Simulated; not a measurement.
## SrSi2 with S on a Si site: unfolded bands

Wanted: the spectral function A(k,E) of SrSi2 with S on a Si site along the parent's path.

Program: an electronic-structure code. Level of theory: DFT, LDA, plane-wave PAW, default files, scalar-relativistic. Results are calculated unless marked as measured.

Report form: the programs' logs are mostly left out.

### 1. The host crystal

Symmetry: I4_1/amd, No. 141, tetragonal system. The conventional cell has a = 4.429 Å, b = 4.429 Å, c = 13.842 Å, α = 90.00°, β = 90.00°, γ = 90.00°. Nearest to Sr lie 12 Si at 3.19 to 3.34 Å. Nearest to Si lie 3 Si at 2.32 to 2.49 Å and 6 Sr at 3.19 to 3.34 Å. Farther neighbours are not listed.

### 2. The host crystal

The perfect host is the reference for the supercell.

Input file input.yaml:

```yaml
crystal:
  lattice:
    - [-2.2145, 2.2145, 6.921]
    - [2.2145, -2.2145, 6.921]
    - [2.2145, 2.2145, -6.921]
  atoms:
    - { symbol: Sr, position: [0.0, 0.0, 0.0] }
    - { symbol: Sr, position: [0.75, 0.25, 0.5] }
    - { symbol: Si, position: [0.58397, 0.58397, 0.0] }
    - { symbol: Si, position: [0.33397, 0.83397, 0.5] }
    - { symbol: Si, position: [0.16603, 0.66603, 0.5] }
    - { symbol: Si, position: [0.41603, 0.41603, 0.0] }
kpoints:
  mp_grid: { grid: [12, 12, 12] }
  band_path:
    path:
      - [0.0, 0.0, 0.0]
      - [0.0, 0.0, 0.5]
      - [0.25, 0.25, 0.25]
      - [0.0, 0.5, 0.0]
      - [0.0, 0.0, 0.0]
      - [0.5, 0.5, -0.5]
      - [0.275595, 0.724405, -0.275595]
    npoints: 11
scf:
  occupations: { method: fermi_dirac, width: 0.05 }
  n_extra_bands: 12
hamiltonian:
  xc: lda
  pseudopotentials: { kind: paw }
output:
  forces: true
  stress: true
  dos:
    projected: true
    de: 0.05
    e_range: [-30, 12]
    nscf_kmesh: { grid: [18, 18, 18] }
  fatbands: true
```

The run is started by

```bash
$ dft run input.yaml --threads 4 --pin off --max-ram 10240MiB --backend cpu --events-out ev --progress --plain --runs-dir out
```

Run time: 26 s. Hardware: 4 threads of Arm Neoverse V2, shared host; peak memory 1.1 GiB.

This step gave:

```
free energy                                    : -9325.9471 eV
energy at zero smearing                        : -9325.9395 eV
smearing term TS                               : 0.01519 eV
Fermi energy                                   : 8.056 eV
symmetry operations                            : 16
pressure                                       : -3.052 GPa
zero of energy                                 : Fermi level
share of occupied states in no projected shell : 0.0271 of the occupied states in the window
DOS at the Fermi level                         : 1.861 states/eV/cell
```

Electronic bands along the path, in eV, zero at the Fermi level; # counts the bands kept:

| point | #7 | #8 | #9 | #10 | #11 | #12 | #13 | #14 |
| --- | --- | --- | --- | --- | --- | --- | --- | --- |
| Γ | -2.03 | -1.76 | -1.76 | -0.67 | 0.54 | 1.14 | 1.81 | 2.55 |
| 0.45 of the way | -2.07 | -1.94 | -0.22 | 0.18 | 0.82 | 1.08 | 1.57 | 1.60 |
| X | -2.18 | -2.18 | -1.72 | -1.72 | 1.64 | 1.64 | 3.22 | 3.22 |
| 0.45 of the way | -2.25 | -2.25 | -1.63 | -1.63 | 1.49 | 1.49 | 3.51 | 3.51 |
| P | -2.33 | -2.33 | -1.52 | -1.52 | 1.33 | 1.33 | 4.15 | 4.15 |
| 0.55 of the way | -2.92 | -1.61 | -1.10 | -0.82 | 0.75 | 1.73 | 1.96 | 2.65 |
| N | -3.15 | -1.17 | -0.62 | -0.52 | -0.11 | 0.58 | 2.17 | 2.77 |
| 0.55 of the way | -2.26 | -1.61 | -1.18 | 0.27 | 0.85 | 1.08 | 1.15 | 1.85 |
| Γ | -2.03 | -1.76 | -1.76 | -0.67 | 0.54 | 1.14 | 1.81 | 2.55 |
| 0.55 of the way | -1.67 | -1.67 | -1.56 | -1.11 | 1.25 | 1.37 | 1.37 | 1.56 |
| M | -1.60 | -1.60 | -1.45 | -1.45 | 0.97 | 0.97 | 2.08 | 2.08 |
| 0.55 of the way | -2.10 | -1.29 | -1.26 | -0.37 | -0.10 | 0.78 | 2.20 | 2.81 |
| S | -2.29 | -1.47 | -0.99 | -0.44 | -0.43 | 1.56 | 2.41 | 2.83 |

Of the projections kept (Sr s, Si s, Si p, not projected), the largest for each band there; the rest of the weight can lie on other orbitals:

| point | #7 | #8 | #9 | #10 | #11 | #12 | #13 | #14 |
| --- | --- | --- | --- | --- | --- | --- | --- | --- |
| Γ | Si p 0.94 | Si p 0.95 | Si p 0.95 | Si s 0.48 | not projected 0.90 | Si p 0.53 | Sr s 0.43 | Si p 0.87 |
| X | Si p 0.79 | Si p 0.79 | Si p 0.89 | Si p 0.89 | Si p 0.43 | Si p 0.43 | Sr s 0.43 | Sr s 0.43 |
| P | Si p 0.79 | Si p 0.79 | Si p 0.91 | Si p 0.91 | Si p 0.38 | Si p 0.38 | not projected 0.47 | not projected 0.47 |
| N | Si p 0.69 | Si p 0.90 | Si p 0.47 | Si p 0.74 | Si p 0.91 | not projected 0.47 | not projected 0.71 | not projected 0.56 |
| Γ | Si p 0.94 | Si p 0.95 | Si p 0.95 | Si s 0.48 | not projected 0.90 | Si p 0.53 | Sr s 0.43 | Si p 0.87 |
| M | Si p 0.92 | Si p 0.92 | Si p 0.37 | Si p 0.37 | Si p 0.92 | Si p 0.92 | not projected 0.63 | not projected 0.63 |

Recipe: projected DOS times atomic cross section and asymmetry factor (linear light, 10° from the polarisation), occupied states only, Fermi edge at 77 K, a Lorentzian width of 0.05 eV growing by 0.05 eV per eV of binding energy, and a resolution of 0.6 eV. Curves are cut 10 eV under the photon energy, above any shell that the free atom's threshold puts out of reach, or at the lower edge of the window: 11.2 eV at 21.2 eV, 18.6 eV at 150 eV, 18.6 eV at 600 eV, 18.6 eV at 1486.7 eV and 18.6 eV at 5950 eV. Matrix elements of the solid and inelastic losses aren't modelled, nor non-dipole terms, which matter above 3 keV.

How the area divides among the shells (%):

| shell | 21.2 eV | 150 eV | 600 eV | 1486.7 eV | 5950 eV |
| --- | --- | --- | --- | --- | --- |
| Sr 4p | 0.0 | 33.4 | 72.6 | 81.8 | 82.6 |
| Si 3s | 22.4 | 23.8 | 15.2 | 13.4 | 15.1 |
| Si 3p | 35.3 | 40.8 | 10.2 | 3.5 | 0.8 |
| Sr 4d* | 40.8 | 1.4 | 1.5 | 0.7 | 0.2 |

Cross sections used, in Mb an electron:

| shell | 21.2 eV | 150 eV | 600 eV | 1486.7 eV | 5950 eV |
| --- | --- | --- | --- | --- | --- |
| Sr 4p | - | 0.046 | 0.0094 | 0.0018 | 5.6e-5 |
| Si 3s | 0.13 | 0.041 | 0.0037 | 5.3e-4 | 1.6e-5 |
| Si 3p | 0.15 | 0.034 | 0.0013 | 8.8e-5 | 7.5e-7 |
| Sr 4d* | 2.5 | 0.028 | 0.0030 | 2.4e-4 | 1.8e-6 |

At this lattice the functional leaves a pressure of -3.1 GPa, which narrows the bands against the functional's own equilibrium. At the Fermi level the DOS is 1.86 states/eV a cell.

### 3. Relaxing the atoms

System of this step: Sr8Si15S. The cell holds 24 atoms: 8 Sr, 15 Si and 1 S. Cell: a = 6.264 Å, b = 9.846 Å, c = 9.846 Å, α = 101.0°, β = 71.5°, γ = 108.5°. It derives from SrSi2. How the cell was made: dopant; site: Si; dopant: S. Nearest the centre at fractional (0.084, 0.209, 0.541): S14 at 0.00 Å, Si18 at 2.32 Å, Si23 at 2.49 Å, Si22 at 2.49 Å, Sr4 at 3.19 Å, Sr1 at 3.19 Å, Sr8 at 3.34 Å, Sr7 at 3.34 Å.

Atoms near a foreign or missing neighbour move off the ideal sites, so they are relaxed first.

Input file input.yaml:

```yaml
crystal:
  lattice:
    - [4.429, 4.429, 0.0]
    - [2.2145, -6.6435, 6.921]
    - [6.6435, -2.2145, -6.921]
  atoms:
    - { symbol: Sr, position: [0.0, 0.5, 0.5] }
    - { symbol: Sr, position: [0.5, 0.75, 0.75] }
    - { symbol: Sr, position: [0.0, 0.0, 0.0] }
    - { symbol: Sr, position: [0.5, 0.25, 0.25] }
    - { symbol: Sr, position: [0.5, 0.625, 0.125] }
    - { symbol: Sr, position: [0.0, 0.875, 0.375] }
    - { symbol: Sr, position: [0.5, 0.125, 0.625] }
    - { symbol: Sr, position: [0.0, 0.375, 0.875] }
    - { symbol: Si, position: [0.58397, 0.08397, 0.91603] }
    - { symbol: Si, position: [0.08397, 0.33397, 0.16603] }
    - { symbol: Si, position: [0.58397, 0.58397, 0.41603] }
    - { symbol: Si, position: [0.08397, 0.83397, 0.66603] }
    - { symbol: Si, position: [0.58397, 0.95897, 0.29103] }
    - { symbol: S, position: [0.08397, 0.20897, 0.54103] }
    - { symbol: Si, position: [0.58397, 0.45897, 0.79103] }
    - { symbol: Si, position: [0.08397, 0.70897, 0.04103] }
    - { symbol: Si, position: [0.41603, 0.79103, 0.45897] }
    - { symbol: Si, position: [0.91603, 0.04103, 0.70897] }
    - { symbol: Si, position: [0.41603, 0.29103, 0.95897] }
    - { symbol: Si, position: [0.91603, 0.54103, 0.20897] }
    - { symbol: Si, position: [0.41603, 0.91603, 0.08397] }
    - { symbol: Si, position: [0.91603, 0.16603, 0.33397] }
    - { symbol: Si, position: [0.41603, 0.41603, 0.58397] }
    - { symbol: Si, position: [0.91603, 0.66603, 0.83397] }
kpoints:
  mp_grid: { grid: [6, 6, 6] }
scf:
  occupations: { method: fermi_dirac, width: 0.05 }
  n_extra_bands: 25
hamiltonian:
  xc: lda
  pseudopotentials: { kind: paw }
output:
  forces: true
relax:
  f_tol: 0.04
  max_steps: 40
```

The job ended after 6.7 min (4 threads; peak memory 2.9 GiB; 27 min of CPU time).

The steps of the relaxation:

| step | energy less that of the first step (eV) | largest force component (eV/Å) |
| --- | --- | --- |
| 1 | 0.0000 | 0.8626 |
| 2 | -0.1868 | 0.7067 |
| 3 | -0.4327 | 0.3581 |
| 4 | -0.5171 | 0.2158 |
| 5 | -0.5331 | 0.1215 |
| 6 | -0.5395 | 0.0210 |
| 7 | -0.5395 | 0.0208 |

Forces are held to the 2 operations that the run works with; a distortion that breaks them can't arise in this run.

The atoms that moved most (Å):

| atom | dx | dy | dz | length |
| --- | --- | --- | --- | --- |
| S14 | 0.000 | 0.000 | -0.456 | 0.456 |
| Si22 | -0.262 | -0.046 | 0.099 | 0.284 |
| Si23 | 0.262 | 0.046 | 0.099 | 0.284 |
| Si18 | 0.000 | 0.000 | -0.281 | 0.281 |
| Si15 | 0.127 | 0.061 | 0.037 | 0.146 |
| Si13 | -0.127 | -0.061 | 0.037 | 0.146 |
| Sr1 | 0.032 | 0.133 | -0.021 | 0.138 |
| Sr4 | -0.032 | -0.133 | -0.021 | 0.138 |

This step gave:

| Quantity | Value |
| --- | --- |
| free energy | -37565.5995 eV |
| energy at zero smearing | -37565.5710 eV |
| smearing term TS | 0.05700 eV |
| Fermi energy | 8.179 eV |
| symmetry operations | 2 |

The relaxation ends 22 meV an atom lower, with a largest force component of 0.021 eV/Å.

(Continued in part 2 of 3.)

[Logs are printed without paths, hosts, clocks, repeated set-up lines and the standing remarks that a program may print on its own settings, such as how far it seeks lower states.]

[Hosts, paths, dates, database ids (printed as entryN), source tags and the programs' standing remarks are cut or masked in the printed files.]

[Maps of the electrostatic potential energy from the program leave out the sawtooth potential of an applied field or a dipole correction, so their vacuum need not be flat; work functions include it.]
